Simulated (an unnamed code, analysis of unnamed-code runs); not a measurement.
**Cs_Ba under the (011) surface of BaH2: energy against depth**

Question: does neutral Cs_Ba prefer the (011) surface of BaH2 or the inside, and by how much? The same defect is put at one site in each of several layers from the top towards the middle of one slab. Model: a cell of 48 host atoms with 1 Ba taken out and 1 Cs put in.

Main program and level: unnamed code; plane-wave PAW DFT, PBE and LDA; a slab with vacuum, neutral defects.

## Step 1: Starting point

The cell holds 48 atoms: 15 Ba, 1 Cs and 32 H. Cell: a = 8.357 Å, b = 10.445 Å, c = 22.000 Å, α = 90.0°, β = 90.0°, γ = 90.0°. It derives from BaH2 (space group Pnma), repeated 2×1×1. Vacuum lies along c. Nearest the centre at fractional (0.375, 0.343, 0.594): Cs7 at 0.00 Å, H44 at 2.65 Å, H20 at 2.65 Å, H21 at 2.66 Å, H17 at 2.68 Å, H9 at 2.72 Å, H33 at 2.72 Å, H16 at 2.97 Å.

As a file:

```xyz
48
Lattice="8.3566 0.0000 0.0000 0.0000 10.4445 0.0000 0.0000 0.0000 22.0000" Properties=species:S:1:pos:R:3
Ba    1.0491    0.4818   15.0897
Ba    1.0480    6.3987   10.3604
Ba    3.1373    5.5383    6.9105
Ba    3.1364   10.0664   11.6415
Ba    1.0501    2.4428    8.9346
Ba    1.0469    7.0521   14.2995
Cs    3.1375    3.5779   13.0664
Ba    3.1402    9.4127    7.6998
H     1.0471    2.9576   14.6991
H     1.0447    9.1466    9.8658
H     3.1409    3.0608    7.2971
H     3.1354    7.3190   12.1310
H     1.0475    7.4044    6.5575
H     1.0486    1.6942   11.8066
H     3.1379    9.0564   15.4332
H     3.1369    4.3226   10.1935
H     3.1360    5.6733   14.7405
H     3.1370    0.8818    9.4005
H     1.0503    0.3476    7.2599
H     1.0477    5.1378   12.6002
H     3.1371    1.0381   13.8418
H     3.1350    7.0994    8.8958
H     1.0494    4.9855    8.1594
H     1.0478    9.3658   13.1030
Ba    5.2283    0.4831   15.0861
Ba    5.2253    6.3975   10.3595
Ba    7.3153    5.5370    6.9146
Ba    7.3151   10.0664   11.6401
Ba    5.2272    2.4417    8.9351
Ba    5.2264    7.0511   14.3008
Ba    7.3161    3.5773   13.0635
Ba    7.3175    9.4135    7.7000
H     5.2293    2.9599   14.6989
H     5.2248    9.1480    9.8644
H     7.3163    3.0604    7.2993
H     7.3126    7.3179   12.1358
H     5.2245    7.4095    6.5719
H     5.2258    1.6908   11.8104
H     7.3154    9.0541   15.4314
H     7.3138    4.3288   10.1872
H     7.3150    5.6722   14.7398
H     7.3175    0.8841    9.3997
H     5.2280    0.3478    7.2607
H     5.2265    5.1385   12.6009
H     7.3183    1.0353   13.8394
H     7.3164    7.1009    8.8975
H     5.2248    4.9830    8.1589
H     5.2251    9.3623   13.1029
```

The cell's shortest repeat is 8.4 Å.

## Step 2: The clean slab

The slab is cut stoichiometric, symmetric and without a dipole, at the in-plane lattice of the database's bulk structure, and all its atoms relax. Miller indices refer to pymatgen's conventional standard cell, whose axes can be ordered otherwise than in the space-group symbol.

slab/input.yaml reads:

```yaml
crystal:
  lattice:
    - [4.178293, 0.0, 0.0]
    - [0.0, 10.444517, 0.0]
    - [0.0, 0.0, 22.0]
  atoms:
    - { symbol: Ba, position: [0.25, 0.0406675, 0.700294] }
    - { symbol: Ba, position: [0.25, 0.6114369, 0.4653083] }
    - { symbol: Ba, position: [0.75, 0.5347163, 0.299706] }
    - { symbol: Ba, position: [0.75, 0.9639469, 0.5346917] }
    - { symbol: Ba, position: [0.25, 0.240301, 0.412255] }
    - { symbol: Ba, position: [0.25, 0.6695316, 0.6472406] }
    - { symbol: Ba, position: [0.75, 0.3350829, 0.587745] }
    - { symbol: Ba, position: [0.75, 0.9058522, 0.3527594] }
    - { symbol: H, position: [0.25, 0.308043, 0.6858774] }
    - { symbol: H, position: [0.25, 0.8788124, 0.4508918] }
    - { symbol: H, position: [0.75, 0.2673408, 0.3141226] }
    - { symbol: H, position: [0.75, 0.6965714, 0.5491082] }
    - { symbol: H, position: [0.25, 0.7431656, 0.3008876] }
    - { symbol: H, position: [0.25, 0.1723962, 0.5358733] }
    - { symbol: H, position: [0.75, 0.8322182, 0.6991124] }
    - { symbol: H, position: [0.75, 0.4029876, 0.4641267] }
    - { symbol: H, position: [0.75, 0.523732, 0.6684033] }
    - { symbol: H, position: [0.75, 0.0945014, 0.4334176] }
    - { symbol: H, position: [0.25, 0.0516518, 0.3315967] }
    - { symbol: H, position: [0.25, 0.4808824, 0.5665824] }
    - { symbol: H, position: [0.75, 0.1054314, 0.6347677] }
    - { symbol: H, position: [0.75, 0.6762008, 0.399782] }
    - { symbol: H, position: [0.25, 0.4699524, 0.3652323] }
    - { symbol: H, position: [0.25, 0.8991831, 0.600218] }
basis:
  ecutwfc: 420
  xc_grid: 2
hamiltonian:
  xc: pbe
kpoints:
  mp_grid: { grid: [4, 2, 1] }
scf:
  occupations: { method: fermi_dirac, width: 0.01 }
  max_iter: 80
relax:
  f_tol: 0.01
  max_steps: 100
  random_displacement: { amplitude: 0.03, seed: 8615 }
output:
  forces: true
  eigenvalues: true
```

On the command line:

```bash
dft run input.yaml --threads 4 --pin off --max-ram 10362MiB --backend cpu --events-out ev --progress --plain --runs-dir out
```

Numbers of over 12 decimals in the logs are rounded to 6 here.

What it wrote:

```text
[... repeated set-up lines and file paths are left out, and long positions are rounded to six places ...]
The last accepted step is kept in <dir> (removed where the run ends without a failure and the disk answers)
Engine: dft, aarch64-unknown-linux-gnu
Pseudopotentials: kind: paw
Pseudopotential: Ba, paw, valence charge 10, recommended cutoff 420 eV (normal), Ba.paw
Pseudopotential: H, paw, valence charge 1, recommended cutoff 420 eV (normal), H.paw
Functional definition: PBE
  parameter kappa = 0.804
  parameter beta = 0.066725
  exchange = pbe_x(kappa = kappa, mu = beta*pi^2/3)
  correlation = pbe_c(beta = beta)
Crystal: 24 atoms, lattice volume = 960.086 Å³
Basis set: ecut = 420 eV, 18695 PW (Γ), exchange–correlation on 60×144×300 points (8 copies of the dense FFT grid, shifted against one another)
Bands: 72, of which v1, the nominal top of the filled ones, is band 48 counted from 1 (47 counted from 0)
Symmetry: 1 space group operations
k-points: 6 of 8 (time reversal used)
Non-local potential: Ba, projectors of the file, l = 0: 3, l = 1: 2, l = 2: 2, l = 3: 2
Non-local potential: H, projectors of the file, l = 0: 2, l = 1: 1
PAW form: soft (Blöchl's): semilocal exchange-correlation on the pseudo side does not see the compensation charge
PAW one-centre angular grid: Ba, 194 points (default); XC on 64 Gauss nodes
PAW one-centre angular grid: H, 110 points (default); XC on 64 Gauss nodes
Initial density: superposition of atomic densities (neutral atoms: chi_scale 0, normalization atom), corrected by the library's trained network
Initial wavefunctions: pseudopotential atomic-orbital guess
Functional: x = pbe(κ = 0.804, μ = 0.219515), c = pbe(β = 0.066725)
SCF iter   1: F=—  HF=-47859.086436 eV  |F-HF|=—  |Δ(HF+E_count)|=         —  Δρ=1.19e-3  dr2=4.12e-2  ethr=1.77e-3  ⟨swp⟩=11.5  Hψ=2669  notcnv=0  defer=44
preconditioner: auto → Resta (q_TF=auto, 1.859 Å⁻¹)  ε∞=1.9  [insulator: Δε(μ)=1.901 eV  Ē_g=11.377 eV  σ=0.010 eV  W_gap=1.00  n_scr=104 (ndim 8)  ℏωp=10.7 eV  f_vac=0.470  D(μ)=0.00/eV (n_scr^D=0)  ε∞_Penn≈1.9  vacuum switching on, ρ_ref=9.4e-3 e/Å³]
SCF iter   2: F=—  HF=-47859.092546 eV  |F-HF|=—  |Δ(HF+E_count)|=   6.11e-3  Δρ=6.55e-4  dr2=6.03e-3  ethr=4.29e-5  ⟨swp⟩=3.0  Hψ=658  notcnv=0  defer=111
SCF iter   3: F=—  HF=-47859.096925 eV  |F-HF|=—  |Δ(HF+E_count)|=   4.38e-3  Δρ=2.64e-4  dr2=1.03e-3  ethr=6.28e-6  ⟨swp⟩=3.0  Hψ=622  notcnv=0  defer=111
SCF iter   4: F=—  HF=-47859.098003 eV  |F-HF|=—  |Δ(HF+E_count)|=   1.08e-3  Δρ=4.63e-5  dr2=3.39e-5  ethr=1.08e-6  ⟨swp⟩=3.3  Hψ=522  notcnv=0  defer=111
iter 5 did not close the SCF: its close was put off for the readings that it lacked (scf_convergence_deferred on its scf_iter line)
[...]
Internal energy: -47860.036639 eV  (E = F + TS)
E sigma→0 (E₀):  -47860.036639 eV
Fermi energy:    1.533670 eV
--- Per-component energies (eV) ---
  E_band       = -983.885922
  E_kinetic    = 1558.860126
  E_local      = -23716.526859  (includes V_loc(G=0)·N_el)
  E_nonlocal   = 476.629906
  E_hartree    = 11132.425440
  E_xc         = -1490.266786
  E_vxc        = -1272.619944  (∫ρ·V_xc dr)
  E_paw        = -41813.580354  (= ΣΔE_a)
  E_vpaw       = -295.061511  (= ΣTr[D̂ρ^β])
  E_aug_tail   = -0.018266  (compensation charges beyond the density's cutoff)
  E_ewald      = 5992.440154
  E_smearing   = -0.000000  (= −TS)
  E_closure    = 0.000000  (closes the sum)
  Σ components = -47860.036639   (vs F -47860.036639, Δ=0.00e0)
--- Forces (eV/Å), atoms counted from 1 ---
  atom   1  Ba    -0.00011273     0.00380454     0.00572777
  atom   2  Ba     0.00011242    -0.00137094     0.00446593
  atom   3  Ba     0.00019838    -0.00365181    -0.00481658
  atom   4  Ba     0.00000651     0.00166794    -0.00375115
  atom   5  Ba    -0.00015827     0.00316136    -0.00025740
  atom   6  Ba     0.00018062     0.00061313     0.00555445
  atom   7  Ba     0.00019781    -0.00367128     0.00043850
  atom   8  Ba     0.00011563     0.00016701    -0.00433763
[...]
atom  21  H      0.00021387     0.00286208    -0.00181638
  atom  22  H      0.00005148     0.00008666     0.00181894
  atom  23  H     -0.00009329    -0.00281672     0.00117302
  atom  24  H     -0.00005562    -0.00015309    -0.00256076
  max |Σ_I F_I| component: 3.37e-6 eV/Å
--- Band table (eV; the first three rows and the last of 6) ---
  k-point 0: bands = ["-26.4402", "-26.4395", "-26.1264", "-26.1250", [... 64 left out ...] "5.1534", "5.1800", "5.4365", "5.5021"]
  k-point 1: bands = ["-26.4401", "-26.4395", "-26.1265", "-26.1251", [... 64 left out ...] "5.1254", "5.3205", "5.3836", "5.4141"]
  [... further k-points left out ...]
--- Relaxed structure (7 steps of the walk, 7 accepted, 0 SCFs on fresh bases) ---
  F+E_penalty+E_count = -47860.03663880 eV   max|allowed force component| = 5.728e-3 eV/Å
  atoms:
    - { symbol: Ba, position: [0.250905, 0.045168, 0.685914] }
    - { symbol: Ba, position: [0.250851, 0.612878, 0.470867] }
    - { symbol: Ba, position: [0.750811, 0.531186, 0.314066] }
    - { symbol: Ba, position: [0.750896, 0.963496, 0.529105] }
    - { symbol: Ba, position: [0.250843, 0.234646, 0.406085] }
    - { symbol: Ba, position: [0.250808, 0.674400, 0.649838] }
    - { symbol: Ba, position: [0.750839, 0.341723, 0.593879] }
    - { symbol: Ba, position: [0.750829, 0.901948, 0.350127] }
    - { symbol: H, position: [0.250842, 0.282207, 0.668402] }
    - { symbol: H, position: [0.250904, 0.876011, 0.448477] }
    - { symbol: H, position: [0.750797, 0.294132, 0.331548] }
    - { symbol: H, position: [0.750955, 0.700378, 0.551535] }
    - { symbol: H, position: [0.250808, 0.710215, 0.298403] }
    - { symbol: H, position: [0.250870, 0.161612, 0.536744] }
    - { symbol: H, position: [0.750991, 0.866148, 0.701573] }
    - { symbol: H, position: [0.750838, 0.414837, 0.463187] }
[...]
- { symbol: H, position: [0.750883, 0.098278, 0.629181] }
    - { symbol: H, position: [0.750843, 0.680428, 0.404442] }
    - { symbol: H, position: [0.250823, 0.478092, 0.370802] }
    - { symbol: H, position: [0.250907, 0.895957, 0.595547] }
[key lines of the parts left out:]
SCF converged after 2 iterations
Free energy (F): -47860.036639 eV
```

The job ended after 81 s (4 threads of Arm Neoverse V1, shared host; peak memory 1.5 GiB).

Relaxation path:

```csv
step,energy less that of the first step (eV),largest force component (eV/Å)
1,0.0000,0.9479
2,-0.6072,0.3251
3,-0.7932,0.2646
4,-0.9159,0.1020
5,-0.9367,0.0354
6,-0.9386,0.0057
7,-0.9386,0.0057
```

The atoms that moved most (Å, from the sites as typed, ahead of the random displacement, the mean shift of all atoms taken out):

```csv
atom,dx,dy,dz,length
H9,0.000,-0.275,-0.384,0.472
H11,0.000,0.275,0.384,0.472
H13,0.000,-0.349,-0.054,0.354
H15,0.001,0.349,0.054,0.353
Ba3,0.000,-0.042,0.316,0.319
Ba1,0.000,0.042,-0.316,0.319
H19,0.000,-0.189,-0.034,0.192
H17,0.000,0.188,0.035,0.192
```

Final coordinates:

```
Ba H
1.0
     4.17829    0.00000    0.00000
     0.00000   10.44452    0.00000
     0.00000    0.00000   22.00000
Ba H
8 16
Direct
  0.25091 0.04517 0.68591
  0.25085 0.61288 0.47087
  0.75081 0.53119 0.31407
  0.75090 0.96350 0.52911
  0.25084 0.23465 0.40608
  0.25081 0.67440 0.64984
  0.75084 0.34172 0.59388
  0.75083 0.90195 0.35013
  0.25084 0.28221 0.66840
  0.25090 0.87601 0.44848
  0.75080 0.29413 0.33155
  0.75096 0.70038 0.55153
  0.25081 0.71021 0.29840
  0.25087 0.16161 0.53674
  0.75099 0.86615 0.70157
  0.75084 0.41484 0.46319
  0.75082 0.54226 0.66996
  0.75084 0.08558 0.42747
  0.25084 0.03405 0.33002
  0.25086 0.49080 0.57251
  0.75088 0.09828 0.62918
  0.75084 0.68043 0.40444
  0.25082 0.47809 0.37080
  0.25091 0.89596 0.59555
```

With the common shift taken out, atoms move by up to 0.47 Å from the bulk-cut sites, and by up to 0.38 Å along the normal.

On a dense mesh the slab's energy differs by under 1 meV an atom, so the sampling is kept; the layers are compared at one sampling, where most of this error should cancel, which was not tested.

## Step 3: Does the supercell reconstruct?

The clean supercell is relaxed from displaced atoms, since a reconstruction that only the larger cell allows would otherwise be counted to the defect.

pristine.relax/input.yaml reads:

```yaml
crystal:
  lattice:
    - [8.356586, 0.0, 0.0]
    - [0.0, 10.444517, 0.0]
    - [0.0, 0.0, 22.0]
  atoms:
    - { symbol: Ba, position: [0.12545264, 0.04516755, 0.68591416] }
    - { symbol: Ba, position: [0.12542556, 0.6128779, 0.47086726] }
    - { symbol: Ba, position: [0.37540565, 0.53118599, 0.31406646] }
    - { symbol: Ba, position: [0.37544807, 0.96349567, 0.52910544] }
[... 38 atom lines left out ...]
    - { symbol: H, position: [0.62542108, 0.03405386, 0.33001815] }
    - { symbol: H, position: [0.62543038, 0.49079986, 0.57250679] }
    - { symbol: H, position: [0.87544154, 0.09827774, 0.62918111] }
    - { symbol: H, position: [0.87542129, 0.68042773, 0.40444218] }
    - { symbol: H, position: [0.62541134, 0.47809205, 0.3708018] }
    - { symbol: H, position: [0.62545362, 0.89595685, 0.59554665] }
basis:
  ecutwfc: 420
  xc_grid: 2
hamiltonian:
  xc: pbe
kpoints:
  mp_grid: { grid: [2, 2, 1] }
scf:
  occupations: { method: fermi_dirac, width: 0.01 }
  max_iter: 100
output:
  forces: true
relax:
  f_tol: 0.015
  max_steps: 80
  random_displacement: { amplitude: 0.05, seed: 8624 }
```

What it wrote:

```text
[...]
Crystal: 48 atoms, lattice volume = 1920.171 Å³
Basis set: ecut = 420 eV, 37545 PW (Γ), exchange–correlation on 120×144×300 points (8 copies of the dense FFT grid, shifted against one another)
Bands: 144, of which v1, the nominal top of the filled ones, is band 96 counted from 1 (95 counted from 0)
Symmetry: 1 space group operations
k-points: 4
[...]
SCF iter   1: F=—  HF=-95719.895897 eV  |F-HF|=—  |Δ(HF+E_count)|=         —  Δρ=1.16e-3  dr2=4.85e-2  ethr=1.77e-3  ⟨swp⟩=10.5  Hψ=3514  notcnv=0  defer=99
[...]
SCF iter   6: F=-95719.915797 eV  HF=-95719.915796 eV  |F-HF|=7.44e-7  |Δ(HF+E_count)|=   3.73e-6  Δρ=3.84e-6  dr2=3.67e-7  ethr=2.14e-9  ⟨swp⟩=2.8  Hψ=1754  notcnv=0
SCF 1 converged in 6 iterations: F = -95719.915797 eV  dr2 = 3.67e-7
[...]
- { symbol: Ba, position: [0.375822, 0.343079, 0.594037] }
    - { symbol: Ba, position: [0.376144, 0.901723, 0.350104] }
    - { symbol: H, position: [0.125668, 0.283687, 0.668255] }
    - { symbol: H, position: [0.125381, 0.876249, 0.448556] }
    - { symbol: H, position: [0.376223, 0.293572, 0.331796] }
    - { symbol: H, position: [0.375566, 0.701270, 0.551522] }
    - { symbol: H, position: [0.125713, 0.709444, 0.298181] }
    - { symbol: H, position: [0.125842, 0.162723, 0.536774] }
    - { symbol: H, position: [0.375861, 0.867612, 0.701622] }
    - { symbol: H, position: [0.375750, 0.414385, 0.463451] }
[...]
- { symbol: Ba, position: [0.625885, 0.234295, 0.406251] }
    - { symbol: Ba, position: [0.625786, 0.675619, 0.650148] }
    - { symbol: Ba, position: [0.875855, 0.343023, 0.593908] }
    - { symbol: Ba, position: [0.876024, 0.901808, 0.350112] }
[...]
- { symbol: H, position: [0.876120, 0.099640, 0.629174] }
    - { symbol: H, position: [0.875892, 0.680387, 0.404544] }
    - { symbol: H, position: [0.625600, 0.477613, 0.370972] }
    - { symbol: H, position: [0.625627, 0.896905, 0.595700] }
[key lines of the parts left out:]
SCF converged after 6 iterations
Free energy (F): -95720.073180 eV
Fermi energy:    1.535003 eV
```

Elapsed: 70 s, on 4 threads; peak memory 5.4 GiB.

Atoms end at most 0.02 Å from the small cell's positions, so the small cell's structure is at least a local minimum.

[end of part 1 of 3]

[Logs are printed without paths, hosts, clocks, repeated set-up lines and the standing remarks that a program may print on its own settings, such as how far it seeks lower states.]

[Hosts, paths, dates, database ids (printed as entryN), source tags and the programs' standing remarks are cut or masked in the printed files.]

[Maps of the electrostatic potential energy from the unnamed code leave out the sawtooth potential of an applied field or a dipole correction, so their vacuum need not be flat.]
